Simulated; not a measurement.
## Charge state −1 of Sb_C in SiC (P6_3mc)

Wanted: the geometry of Sb_C at charge −1 in SiC (P6_3mc), and the states that it brings. We take a cell of 108 host atoms with 1 C taken out and 1 Sb put in.

Program: an electronic-structure code. Level of theory: plane-wave PAW DFT, r2SCAN; relaxation and single points of a defect supercell at fixed charge in a uniform background. Results are calculated unless marked as measured.

**1. Starting point**

The cell holds 108 atoms: 54 Si, 53 C and 1 Sb. Its edges and angles: a = 9.236 Å, b = 9.236 Å, c = 15.108 Å, α = 90.0°, β = 90.0°, γ = 120.0°. It derives from SiC (space group P6_3mc). Nearest the centre at fractional (0.556, 0.444, 0.542): Sb59 at 0.00 Å, Si89 at 1.89 Å, Si53 at 1.89 Å, Si101 at 1.89 Å, Si51 at 1.89 Å, C23 at 3.08 Å, C47 at 3.08 Å, C11 at 3.08 Å. The cell carries charge −1.

The host's dielectric constants go in as inputs: (7.09, 7.09, 7.35) for the electrons alone, (10.43, 10.43, 10.95) with the ions, computed on the host (DFPT, PBEsol, on the r2SCAN cell), and a cell off the functional's own equilibrium shifts the ionic part.

The cell's shortest repeat is 9.2 Å.

**2. Relaxation, r2SCAN**

Each atom starts 0.05 Å or so off its site in a random direction: a symmetric start keeps its symmetry, and would miss off-centre moves and Jahn–Teller distortions. Forces are taken at one point at (¼, ¼, ¼). The cell holds 1 electron more than the neutral one, with a uniform background that keeps it neutral on the whole.

File qm1.relax/input.yaml:

```yaml
crystal:
  lattice:
    - [9.23599493, 0.0, 0.0]
    - [-4.61799746, 7.99860624, 0.0]
    - [0.0, 0.0, 15.1078644]
  atoms:
    - { symbol: Si, position: [0.11111111, 0.22222222, 0.8329854] }
    - { symbol: Si, position: [0.22222222, 0.11111111, 0.3329854] }
    - { symbol: Si, position: [0.22222222, 0.11111111, 0.66650102] }
[... 1 atom line left out ...]
    - { symbol: Si, position: [0.0, 0.0, 0.49972248] }
[... 3 atom lines left out ...]
    - { symbol: C, position: [0.11111111, 0.22222222, 0.70799668] }
[... 1 atom line left out ...]
    - { symbol: C, position: [0.22222222, 0.11111111, 0.54152848] }
[... 2 atom lines left out ...]
    - { symbol: Si, position: [0.22222222, 0.44444444, 0.3329854] }
    - { symbol: Si, position: [0.22222222, 0.44444444, 0.66650102] }
[... 1 atom line left out ...]
    - { symbol: Si, position: [0.0, 0.33333333, 0.49972248] }
[... 5 atom lines left out ...]
    - { symbol: C, position: [0.22222222, 0.44444444, 0.54152848] }
[... 5 atom lines left out ...]
    - { symbol: Si, position: [0.0, 0.66666667, 0.49972248] }
[... 2 atom lines left out ...]
    - { symbol: C, position: [0.0, 0.66666667, 0.37436694] }
[... 4 atom lines left out ...]
    - { symbol: Si, position: [0.44444444, 0.22222222, 0.8329854] }
    - { symbol: Si, position: [0.55555556, 0.11111111, 0.3329854] }
    - { symbol: Si, position: [0.55555556, 0.11111111, 0.66650102] }
[... 1 atom line left out ...]
    - { symbol: Si, position: [0.33333333, 0.0, 0.49972248] }
[... 2 atom lines left out ...]
    - { symbol: C, position: [0.33333333, 0.0, 0.37436694] }
    - { symbol: C, position: [0.44444444, 0.22222222, 0.70799668] }
[... 1 atom line left out ...]
    - { symbol: C, position: [0.55555556, 0.11111111, 0.54152848] }
[... 1 atom line left out ...]
    - { symbol: Si, position: [0.44444444, 0.55555556, 0.8329854] }
    - { symbol: Si, position: [0.55555556, 0.44444444, 0.3329854] }
    - { symbol: Si, position: [0.55555556, 0.44444444, 0.66650102] }
[... 1 atom line left out ...]
    - { symbol: Si, position: [0.33333333, 0.33333333, 0.49972248] }
[... 2 atom lines left out ...]
    - { symbol: C, position: [0.33333333, 0.33333333, 0.37436694] }
    - { symbol: C, position: [0.44444444, 0.55555556, 0.70799668] }
[... 1 atom line left out ...]
    - { symbol: Sb, position: [0.55555556, 0.44444444, 0.54152848] }
[... 2 atom lines left out ...]
    - { symbol: Si, position: [0.55555556, 0.77777778, 0.3329854] }
    - { symbol: Si, position: [0.55555556, 0.77777778, 0.66650102] }
[... 1 atom line left out ...]
    - { symbol: Si, position: [0.33333333, 0.66666667, 0.49972248] }
[... 2 atom lines left out ...]
    - { symbol: C, position: [0.33333333, 0.66666667, 0.37436694] }
[... 2 atom lines left out ...]
    - { symbol: C, position: [0.55555556, 0.77777778, 0.54152848] }
[... 5 atom lines left out ...]
    - { symbol: Si, position: [0.66666667, 0.0, 0.49972248] }
[... 3 atom lines left out ...]
    - { symbol: C, position: [0.77777778, 0.22222222, 0.70799668] }
[... 3 atom lines left out ...]
    - { symbol: Si, position: [0.77777778, 0.55555556, 0.8329854] }
    - { symbol: Si, position: [0.88888889, 0.44444444, 0.3329854] }
    - { symbol: Si, position: [0.88888889, 0.44444444, 0.66650102] }
[... 1 atom line left out ...]
    - { symbol: Si, position: [0.66666667, 0.33333333, 0.49972248] }
[... 2 atom lines left out ...]
    - { symbol: C, position: [0.66666667, 0.33333333, 0.37436694] }
    - { symbol: C, position: [0.77777778, 0.55555556, 0.70799668] }
[... 1 atom line left out ...]
    - { symbol: C, position: [0.88888889, 0.44444444, 0.54152848] }
[... 2 atom lines left out ...]
    - { symbol: Si, position: [0.88888889, 0.77777778, 0.3329854] }
    - { symbol: Si, position: [0.88888889, 0.77777778, 0.66650102] }
[... 1 atom line left out ...]
    - { symbol: Si, position: [0.66666667, 0.66666667, 0.49972248] }
[... 2 atom lines left out ...]
    - { symbol: C, position: [0.66666667, 0.66666667, 0.37436694] }
    - { symbol: C, position: [0.77777778, 0.88888889, 0.70799668] }
[... 1 atom line left out ...]
    - { symbol: C, position: [0.88888889, 0.77777778, 0.54152848] }
    - { symbol: C, position: [0.77777778, 0.88888889, 0.04152848] }
  host:
    repeats: [3, 3, 1]
    atoms:
      - { symbol: Si, position: [0.33333333, 0.66666667, 0.8329854] }
      - { symbol: Si, position: [0.66666667, 0.33333333, 0.3329854] }
      # ... 10 more atoms of the perfect host
total_charge: -1
basis:
  ecutwfc: 500
  xc_grid: 2
hamiltonian:
  xc: r2scan
  pseudopotentials: { kind: paw, paw: { folder: soft_1 } }
kpoints:
  mp_grid: { grid: [1, 1, 1], shift: [0.25, 0.25, 0.25] }
scf:
  occupations: { method: fixed }
  max_iter: 80
output:
  forces: true
  charged_corrections:
    epsilon: [7.09, 7.09, 7.35]
    static_epsilon: [10.43, 10.43, 10.95]
    defect_position: [0.555556, 0.444444, 0.541528]
relax:
  f_tol: 0.02
  max_steps: 80
  random_displacement: { amplitude: 0.05, seed: 6821 }
checkpoint:
  write: "../qm1.relax.run"
  compress: false
  write_wavefunctions: true
  write_every: 100000
```

On the command line:

```bash
$ dft run input.yaml --threads 4 --pin off --max-ram 15073MiB --backend cpu --events-out ev --progress --plain --runs-dir out
```

Numbers of over 12 decimals in the logs are rounded to 6 here.

Log:

```text
[... repeated set-up lines and file paths are left out, and long positions are rounded to six places ...]
Engine: dft, aarch64-unknown-linux-gnu
Pseudopotentials: kind: paw
Pseudopotential: Si, paw, valence charge 4, recommended cutoff 500 eV (meta_gga), soft_1/Si.paw
Pseudopotential: C, paw, valence charge 4, recommended cutoff 500 eV (meta_gga), soft_1/C.paw
Pseudopotential: Sb, paw, valence charge 15, recommended cutoff 500 eV (meta_gga), soft_1/Sb.paw
Functional definition: r2SCAN
  parameter k0 = 0.174
  parameter k1 = 0.065
  parameter a1 = 4.9479
  exchange = r2scan_x(k0 = k0, k1 = k1, a1 = a1)
  correlation = r2scan_c
Crystal: 108 atoms, lattice volume = 1116.095 Å³
Basis set: ecut = 500 eV, 28399 PW (Γ), exchange–correlation on 144×144×240 points (8 copies of the dense FFT grid, shifted against one another)
Bands: 330, of which v1, the nominal top of the filled ones, is band 222 counted from 1 (221 counted from 0)
Symmetry: 1 space group operations
k-points: 1
Non-local potential: Si, projectors of the file, l = 0: 2, l = 1: 2, l = 2: 1
Non-local potential: C, projectors of the file, l = 0: 2, l = 1: 2, l = 2: 1
Non-local potential: Sb, projectors of the file, l = 0: 2, l = 1: 2, l = 2: 2, l = 3: 1
PAW form: soft (Blöchl's): semilocal exchange-correlation on the pseudo side does not see the compensation charge
PAW frozen core: Si, regenerated for the run's functional (the file was generated under x = pbe(κ = 0.804, μ = 0.219515), c = pbe(β = 0.066725))
PAW frozen core: C, regenerated for the run's functional (the file was generated under x = pbe(κ = 0.804, μ = 0.219515), c = pbe(β = 0.066725))
PAW frozen core: Sb, regenerated for the run's functional (the file was generated under x = pbe(κ = 0.804, μ = 0.219515), c = pbe(β = 0.066725))
PAW one-centre angular grid: Si, 302 points (default); XC on 160 Gauss nodes
PAW one-centre angular grid: C, 302 points (default); XC on 219 of its mesh's 2255 points in the sphere
PAW one-centre angular grid: Sb, 590 points (default); XC on 160 Gauss nodes
Initial density: superposition of atomic densities (chi_scale 0.1, normalization cell, long waves kept (reshape's long-wave potential 0.28 eV rms))
Initial wavefunctions: pseudopotential atomic-orbital guess
Functional: x = r2scan, c = r2scan; τ floored in thin density (d = 2e-4 eV/Å³)
SCF iter   1: F=—  HF=-54398.307297 eV  |F-HF|=—  |Δ(HF+E_count)|=         —  Δρ=1.30e-1  dr2=2.31e2  dr2_τ=2.69e1  ethr=3.10e-3  ⟨swp⟩=5.0  Hψ=1127  notcnv=0  defer=104
preconditioner: auto → Resta (q_TF=auto, 2.340 Å⁻¹)  ε∞=3.9  [insulator: Δε(μ)=0.273 eV  Ē_g=13.639 eV  n_scr=244 (ndim 8)  ℏωp=23.2 eV  f_vac=0.000  ε∞_Penn≈3.9]
SCF iter   2: F=—  HF=-54342.067413 eV  |F-HF|=—  |Δ(HF+E_count)|=    5.62e1  Δρ=4.86e-2  dr2=2.45e1  dr2_τ=2.60e0  ethr=3.10e-3  ⟨swp⟩=3.0  Hψ=680  notcnv=0  defer=104
SCF iter   3: F=—  HF=-54343.465238 eV  |F-HF|=—  |Δ(HF+E_count)|=    1.40e0  Δρ=1.84e-2  dr2=2.50e0  dr2_τ=8.49e-2  ethr=3.10e-3  ⟨swp⟩=2.0  Hψ=431  notcnv=0  defer=105
SCF iter   4: F=—  HF=-54343.937294 eV  |F-HF|=—  |Δ(HF+E_count)|=   4.72e-1  Δρ=1.89e-3  dr2=1.24e-1  dr2_τ=3.72e-3  ethr=5.63e-4  ⟨swp⟩=3.0  Hψ=446  notcnv=0  defer=105
SCF iter   5: F=—  HF=-54343.931717 eV  |F-HF|=—  |Δ(HF+E_count)|=   5.58e-3  Δρ=8.15e-4  dr2=3.67e-2  dr2_τ=3.82e-4  ethr=2.79e-5  ⟨swp⟩=4.0  Hψ=350  notcnv=0  defer=106
SCF iter   6: F=—  HF=-54343.930145 eV  |F-HF|=—  |Δ(HF+E_count)|=   1.57e-3  Δρ=3.38e-4  dr2=1.78e-3  dr2_τ=8.84e-5  ethr=8.26e-6  ⟨swp⟩=3.0  Hψ=343  notcnv=0  defer=106
SCF iter   7: F=—  HF=-54343.929756 eV  |F-HF|=—  |Δ(HF+E_count)|=   3.90e-4  Δρ=1.10e-4  dr2=2.08e-4  dr2_τ=8.04e-6  ethr=4.01e-7  ⟨swp⟩=3.0  Hψ=390  notcnv=0  defer=106
SCF iter   8: F=—  HF=-54343.929785 eV  |F-HF|=—  |Δ(HF+E_count)|=   2.96e-5  Δρ=3.94e-5  dr2=2.39e-5  dr2_τ=4.52e-7  ethr=4.69e-8  ⟨swp⟩=3.0  Hψ=329  notcnv=0  defer=106
SCF iter   9: F=-54343.929787 eV  HF=-54343.929788 eV  |F-HF|=1.11e-6  |Δ(HF+E_count)|=   2.73e-6  Δρ=1.24e-5  dr2=2.29e-6  dr2_τ=1.01e-7  ethr=2.25e-9  ⟨swp⟩=5.0  Hψ=996  notcnv=0
SCF 1 converged in 9 iterations: F = -54343.929787 eV  dr2 = 2.29e-6
  greatest PAW one-centre occupation: 0.996 electrons in one spin orbital (limit 2), on the Sb atom at site 58 (counted from 0), in its partial waves of l = 2
relax step   1: F+E_penalty+E_count = -54343.92978696 eV  Δ(F+E_penalty+E_count) = +0.000e0 eV  max|allowed force component| = 2.230e1 eV/Å  Δτ_max = 0.0000 Å  (9 SCF iters, dr2 threshold 1.00e-5 eV, accepted)
[... the SCF cycles and remarks between the steps are left out from here to the last step ...]
relax step   2: F+E_penalty+E_count = -54356.19830435 eV  Δ(F+E_penalty+E_count) = -1.227e1 eV  max|allowed force component| = 9.118e0 eV/Å  Δτ_max = 0.1949 Å  (6 SCF iters, dr2 threshold 1.00e-4 eV, accepted)
relax step   3: F+E_penalty+E_count = -54362.15602946 eV  Δ(F+E_penalty+E_count) = -5.958e0 eV  max|allowed force component| = 3.018e0 eV/Å  Δτ_max = 0.2000 Å  (6 SCF iters, dr2 threshold 1.00e-4 eV, accepted)
relax step   4: F+E_penalty+E_count = -54362.92251117 eV  Δ(F+E_penalty+E_count) = -7.665e-1 eV  max|allowed force component| = 5.667e-1 eV/Å  Δτ_max = 0.1269 Å  (6 SCF iters, dr2 threshold 1.00e-4 eV, accepted)
relax step   5: F+E_penalty+E_count = -54362.96603423 eV  Δ(F+E_penalty+E_count) = -4.352e-2 eV  max|allowed force component| = 1.129e-1 eV/Å  Δτ_max = 0.0244 Å  (5 SCF iters, dr2 threshold 2.01e-5 eV, accepted)
relax step   6: F+E_penalty+E_count = -54362.97023383 eV  Δ(F+E_penalty+E_count) = -4.200e-3 eV  max|allowed force component| = 8.548e-2 eV/Å  Δτ_max = 0.0103 Å  (5 SCF iters, dr2 threshold 7.97e-7 eV, accepted)
relax step   7: F+E_penalty+E_count = -54362.97078136 eV  Δ(F+E_penalty+E_count) = -5.475e-4 eV  max|allowed force component| = 3.084e-2 eV/Å  Δτ_max = 0.0052 Å  (5 SCF iters, dr2 threshold 4.57e-7 eV, accepted)
SCF iter   1: F=—  HF=-54362.971302 eV  |F-HF|=—  |Δ(HF+E_count)|=         —  Δρ=6.46e-5  dr2=9.72e-5  dr2_τ=3.47e-5  ethr=1.54e-7  ⟨swp⟩=5.0  Hψ=630  notcnv=0  defer=106
SCF iter   2: F=—  HF=-54362.970862 eV  |F-HF|=—  |Δ(HF+E_count)|=   4.40e-4  Δρ=3.27e-5  dr2=1.19e-5  dr2_τ=2.14e-7  ethr=2.19e-8  ⟨swp⟩=2.0  Hψ=502  notcnv=0  defer=104
SCF iter   3: F=—  HF=-54362.970863 eV  |F-HF|=—  |Δ(HF+E_count)|=   7.47e-7  Δρ=1.66e-5  dr2=3.41e-6  dr2_τ=2.85e-8  ethr=2.68e-9  ⟨swp⟩=3.0  Hψ=446  notcnv=0  defer=104
SCF iter   4: F=—  HF=-54362.970864 eV  |F-HF|=—  |Δ(HF+E_count)|=   6.47e-7  Δρ=2.97e-6  dr2=1.08e-7  dr2_τ=3.34e-9  ethr=7.68e-10  ⟨swp⟩=2.0  Hψ=439  notcnv=0  defer=104
SCF iter   5: F=-54362.970864 eV  HF=-54362.970864 eV  |F-HF|=2.58e-9  |Δ(HF+E_count)|=   7.54e-8  Δρ=9.36e-7  dr2=1.74e-8  dr2_τ=7.07e-10  ethr=2.25e-11  ⟨swp⟩=5.0  Hψ=996  notcnv=0
SCF 8 converged in 5 iterations: F = -54362.970864 eV  dr2 = 1.74e-8
relax step   8: F+E_penalty+E_count = -54362.97086365 eV  Δ(F+E_penalty+E_count) = -8.229e-5 eV  max|allowed force component| = 9.393e-3 eV/Å  Δτ_max = 0.0026 Å  (5 SCF iters, accepted)
NSCF: frozen V_eff on 1 k-points
the band table was solved once a step of the walk had ended and its energy, with any forces and stress, was formed, with the checks that follow a solve (1770 applications of the Hamiltonian). They found nothing against the state; [...]
iter 1 solved again at ethr=3.96e-12 eV; its pass at ethr=3.10e-3 eV (dr2=1.76e-8 eV) is discarded
SCF iter   1: F=—  HF=-54362.970864 eV  |F-HF|=—  |Δ(HF+E_count)|=         —  Δρ=9.37e-7  dr2=1.74e-8  dr2_τ=7.08e-10  ethr=3.96e-12  ⟨swp⟩=1.0  Hψ=917  notcnv=0
SCF iter   2: F=-54362.970864 eV  HF=-54362.970864 eV  |F-HF|=3.40e-9  |Δ(HF+E_count)|=   2.85e-9  Δρ=5.33e-7  dr2=2.98e-9  dr2_τ=7.34e-11  ethr=3.92e-12  ⟨swp⟩=3.0  Hψ=720  notcnv=0
SCF 9 converged in 2 iterations: F = -54362.970864 eV  dr2 = 2.98e-9
NSCF: frozen V_eff on 1 k-points
the band table was solved once a step of the walk had ended and its energy, with any forces and stress, was formed, with the checks that follow a solve (1058 applications of the Hamiltonian). They found nothing against the state; [...]
SCF converged after 2 iterations
Free energy (F): -54362.970864 eV
Harris-Foulkes:  -54362.970864 eV  (|F-HF|=3.40e-9)
Internal energy: -54362.970864 eV  (E = F + TS)
E sigma→0 (E₀):  -54362.970864 eV
Fermi energy:    12.143780 eV
--- Per-component energies (eV) ---
  E_band       = 1305.056284
  E_kinetic    = 7345.516377
  E_local      = -6848.619843  (includes V_loc(G=0)·N_el)
  E_nonlocal   = 2762.018428
  E_hartree    = 2525.748112
  E_xc         = -5547.001040
  E_vxc        = -6429.564374  (∫ρ·V_xc dr)
  E_paw        = -37946.583582  (= ΣΔE_a)
  E_vpaw       = -876.242062  (= ΣTr[D̂ρ^β])
  E_aug_tail   = 0.000833  (compensation charges beyond the density's cutoff)
  E_vtau       = 300.450581  (kinetic-family band-sum trace: ∫τ·v_τ [+ j·A + Jᵃ·Aᵃ] dr)
  E_ewald      = -16649.115803
  E_core_change = -4.934346  (= ΣΔE_core)
  E_smearing   = -0.000000  (= −TS)
  E_closure    = -0.000000  (closes the sum)
  E_deformation_potential = -18.377970  (in the stress; not in F)
  Σ components = -54362.970864   (vs F -54362.970864, Δ=0.00e0)
--- Forces (eV/Å), atoms counted from 1 ---
  atom   1  Si     0.00019116     0.00154076    -0.00014257
  atom   2  Si    -0.00122827    -0.00075375    -0.00021081
  [... 8 atoms left out ...]
  atom  11  C     -0.00494393    -0.00145427    -0.00331439
  [... 11 atoms left out ...]
  atom  23  C      0.00021785    -0.00286343    -0.00074209
  [... 23 atoms left out ...]
  atom  47  C     -0.00008454    -0.00263751     0.00159438
  [... 3 atoms left out ...]
  atom  51  Si     0.00021258     0.00018430     0.00814887
  [... 1 atom left out ...]
  atom  53  Si     0.00460706     0.00553799    -0.00054058
  [... 5 atoms left out ...]
  atom  59  Sb    -0.00342560     0.00209649    -0.00410212
  [... 11 atoms left out ...]
  atom  71  C      0.00385877     0.00213010    -0.00265515
  [... 17 atoms left out ...]
  atom  89  Si     0.00308632    -0.00145322    -0.00451099
  [... 11 atoms left out ...]
  atom 101  Si    -0.00213952    -0.00940518     0.00056069
  [... 5 atoms left out ...]
  atom 107  C     -0.00330973     0.00418390    -0.00488997
  [... 1 atom left out ...]
  max |Σ_I F_I| component: 4.16e-2 eV/Å
--- Charged-cell corrections in eV (Makov–Payne, q = -1.000 e, ε = [10.430, 10.430, 10.950]) ---
  F (periodic)     = -54362.970864  (uncorrected; the corrections below are reported, never added to it)
  E_corr1          = +0.166523  (monopole, q²α_M/2ε̄L, of the cell on which ε is isotropic)
  F Makov-Payne    = -54362.804341  (F + E_corr1; no measured alignment; for a localised charge, not one spread in a band: unchecked)
  no potential alignment in this run, which stands beside a crystal: run the host's input off dft write-host-input, and read the two finished runs by dft place-levels (neither reads a slab, a wire or a sheet, whose cell leaves a vacuum)
--- Band table (eV) ---
  k-point 0: bands = ["-18.2467", "-18.2397", "-18.2343", "-18.1625", [... 322 left out ...] "18.3750", "18.4118", "18.4501", "18.4663"]
--- Relaxed structure (8 steps of the walk, 8 accepted, 0 SCFs on fresh bases) ---
  F+E_penalty+E_count = -54362.97086365 eV   max|allowed force component| = 9.393e-3 eV/Å
  atoms:
    - { symbol: Si, position: [0.112527, 0.220157, 0.833208] }
    - { symbol: Si, position: [0.219629, 0.109989, 0.329744] }
    [... 8 atoms left out ...]
    - { symbol: C, position: [0.216126, 0.103131, 0.542860] }
    [... 11 atoms left out ...]
    - { symbol: C, position: [0.216294, 0.445560, 0.542330] }
    [... 23 atoms left out ...]
    - { symbol: C, position: [0.553597, 0.104216, 0.541925] }
    [... 3 atoms left out ...]
    - { symbol: Si, position: [0.556304, 0.443446, 0.700173] }
    [... 1 atom left out ...]
    - { symbol: Si, position: [0.282904, 0.307423, 0.490117] }
    [... 5 atoms left out ...]
    - { symbol: Sb, position: [0.553240, 0.446979, 0.545681] }
    [... 11 atoms left out ...]
    - { symbol: C, position: [0.554189, 0.783483, 0.542311] }
    [... 17 atoms left out ...]
    - { symbol: Si, position: [0.687309, 0.311748, 0.490915] }
    [... 11 atoms left out ...]
    - { symbol: Si, position: [0.692822, 0.717375, 0.490135] }
    [... 5 atoms left out ...]
    - { symbol: C, position: [0.896925, 0.783650, 0.542912] }
    [... 1 atom left out ...]
```

The job ended after 4.2 min (4 threads of Arm Neoverse V1, shared host; peak memory 3.1 GiB; 16 min of CPU time).

The steps of the relaxation:

```tsv
step	energy less that of the first step (eV)	largest force component (eV/Å)
1	0.0000	22.3048
2	-12.2685	9.1180
3	-18.2262	3.0176
4	-18.9927	0.5667
5	-19.0362	0.1129
6	-19.0404	0.0855
7	-19.0410	0.0308
8	-19.0411	0.0094
```

The atoms that moved most (Å, from the sites as typed, ahead of the random displacement, the mean shift of all atoms taken out):

```tsv
atom	dx	dy	dz	length
Si51	0.009	-0.005	0.504	0.504
Si101	0.005	0.409	-0.150	0.435
Si53	-0.349	-0.204	-0.150	0.431
Si89	0.288	-0.169	-0.138	0.361
C93	0.066	0.026	0.087	0.112
C45	0.010	-0.069	0.088	0.112
C104	-0.015	0.062	-0.088	0.109
C56	-0.058	-0.010	-0.088	0.106
```

The largest force component ends at 0.0094 eV/Å, within the tolerance of 0.02 eV/Å. The energy fell by 19.04 eV, counted from the randomly displaced start.

Neighbours of Sb59 at the end:

```tsv
atom	distance (Å)
Si89	2.307
Si53	2.320
Si101	2.320
Si51	2.335
C71	3.104
C23	3.106
C57	3.113
C107	3.143
C11	3.145
C93	3.156
C45	3.158
C95	3.164
C47	3.168
```

[end of part 1 of 2]

[Logs are printed without paths, hosts, clocks, repeated set-up lines and the standing remarks that a program may print on its own settings, such as how far it seeks lower states.]

[Hosts, paths, dates, database ids (printed as entryN), source tags and the programs' standing remarks are cut or masked in the printed files.]

[A defect's name tells the site on which it was built; relaxed atoms can leave that site.]

[For some hosts the program warned that the k-mesh of the response run may be too coarse for force constants and the static dielectric constant; such warnings are not shown here.]
